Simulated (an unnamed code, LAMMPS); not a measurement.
# Amorphous Hg30S30 (60 atoms), the frame at 72 fs of a trajectory (instantaneous temperature 593 K)

The starting structure: 60 atoms (30 Hg, 30 S) placed at random at 7.35 g/cm³, melted at 2500 K for 10 ps at fixed volume with the Stillinger-Weber II-VI potential (Zhou et al., Phys. Rev. B 88, 085309 (2013)). Quenched from 2500 K to 300 K at 5 K/ps and fixed volume, held 5 ps, then minimised at fixed cell.

Geometry: the frame at 72 fs of a trajectory (instantaneous temperature 593 K). Computed with the unnamed code: Kohn-Sham DFT, PBE, PAW (set soft_2, large core), plane waves; cutoff 420 eV, Γ point, gaussian smearing of 0.025 eV; density 7.35 g/cm³.

Cell vectors (Å):

```
11.639 0.000 0.000
0.000 11.639 0.000
0.000 0.000 11.639
```

Positions in Å, forces in eV/Å:

```tsv
atom	x	y	z	fx	fy	fz
Hg1	8.697	11.069	6.203	-0.024	-0.286	-0.339
Hg2	10.981	3.980	4.836	0.664	-0.237	0.293
Hg3	9.406	5.826	7.911	-0.193	0.215	0.232
Hg4	10.926	7.126	10.620	0.188	0.019	-0.151
Hg5	5.436	11.268	2.057	0.130	-0.327	0.381
Hg6	10.817	8.556	5.351	-0.401	0.268	0.037
Hg7	1.102	0.031	4.159	-0.194	0.389	-0.010
Hg8	9.652	1.953	8.398	-0.071	0.547	-0.113
Hg9	3.789	3.009	4.211	0.895	0.186	-0.010
Hg10	9.340	9.655	1.960	0.006	0.355	0.334
Hg11	6.065	3.771	0.779	-0.057	-0.439	-0.257
Hg12	1.237	5.005	2.036	0.392	0.243	0.347
Hg13	6.760	8.105	7.488	-0.699	0.403	0.652
Hg14	1.775	8.948	1.394	-0.026	0.305	0.038
Hg15	1.966	1.528	0.772	0.432	0.206	0.152
Hg16	3.729	9.368	5.364	0.336	-0.230	-0.575
Hg17	5.060	5.339	8.536	-1.154	0.191	0.585
Hg18	11.512	11.138	10.011	0.433	-0.205	0.060
Hg19	7.246	0.206	10.183	0.363	-0.007	0.601
Hg20	1.219	3.810	9.025	-0.129	-0.268	-0.394
Hg21	6.784	7.962	11.088	0.652	-0.130	0.656
Hg22	4.621	0.748	6.337	0.522	-0.204	0.026
Hg23	4.878	6.935	2.339	0.537	0.369	0.856
Hg24	3.784	10.225	9.893	-0.307	0.287	-0.053
Hg25	1.765	6.239	4.679	0.199	-0.244	0.152
Hg26	1.462	7.990	7.747	0.078	-0.259	0.542
Hg27	6.923	5.362	5.618	0.530	0.172	-1.489
Hg28	7.836	2.455	4.228	-1.403	-0.849	0.408
Hg29	9.915	2.966	0.617	-0.215	0.010	-0.323
Hg30	9.226	6.656	2.609	-0.155	-0.096	0.072
S31	5.165	0.497	9.072	-0.609	-0.152	-0.432
S32	0.187	1.909	10.790	-0.162	0.233	-0.182
S33	5.053	7.940	9.431	0.015	-0.203	-0.671
S34	7.012	6.088	1.253	0.120	0.210	0.058
S35	4.819	5.195	4.613	-0.823	0.271	-0.838
S36	11.530	2.806	7.026	0.010	0.185	0.285
S37	9.505	5.917	5.151	-0.102	0.714	0.121
S38	7.826	8.669	5.465	0.543	0.044	-0.040
S39	10.098	10.995	3.990	-0.078	0.081	0.318
S40	5.686	1.967	2.638	0.185	0.535	0.135
S41	9.271	11.180	8.736	-0.317	-0.190	-0.206
S42	9.804	2.692	3.085	0.853	-0.217	-0.345
S43	1.417	6.151	9.650	-0.087	0.634	-0.222
S44	3.261	11.070	0.776	-0.262	-0.716	-0.406
S45	6.889	1.249	6.231	1.104	0.585	-0.210
S46	3.472	3.738	0.059	0.697	-0.426	-2.158
S47	1.690	2.471	3.274	-1.016	-0.280	-0.317
S48	10.759	5.455	0.906	-0.294	-0.181	0.090
S49	1.430	10.438	8.099	0.177	0.083	0.301
S50	1.395	9.177	4.031	0.132	-0.312	0.164
S51	7.292	10.199	0.609	0.154	-0.133	-0.366
S52	3.672	7.279	6.732	-0.597	-0.257	-0.272
S53	2.870	6.794	1.072	-0.320	-0.237	-0.318
S54	11.226	9.426	0.251	0.148	-0.119	-0.043
S55	7.932	2.671	10.869	-0.170	-0.033	-0.430
S56	7.153	4.492	7.763	1.186	-0.983	1.405
S57	2.352	0.804	6.402	-1.006	-0.221	-0.114
S58	5.619	9.252	3.660	-0.333	-0.077	-0.039
S59	3.802	3.158	9.409	-0.575	0.871	2.088
S60	8.955	7.916	9.288	0.096	-0.093	-0.064
```

The quench rate of 5 K/ps is many orders above laboratory rates, so the cell is likely richer in defects and strain than a real sample. The network of bonds at the start is that of the classical potential that made the cell. Only the Γ point is sampled, in a cell whose shortest periodic width is 12 Å.

The r.m.s. force component is 0.494 eV/Å; the longest force, 2.33 eV/Å, acts on S59. The energy lies 50.3 meV/atom below that of the first step of this run.

Run time: 22 min on 4 threads of Arm Neoverse V1, shared host (unnamed code, dynamics of 142 steps, PBE, HgS, 60 atoms, k-mesh 1×1×1, cutoff 420 eV).

[Logs are printed without paths, hosts, clocks, repeated set-up lines and the standing remarks that a program may print on its own settings, such as how far it seeks lower states.]

[Hosts, paths, dates, database ids (printed as entryN), source tags and the programs' standing remarks are cut or masked in the printed files.]
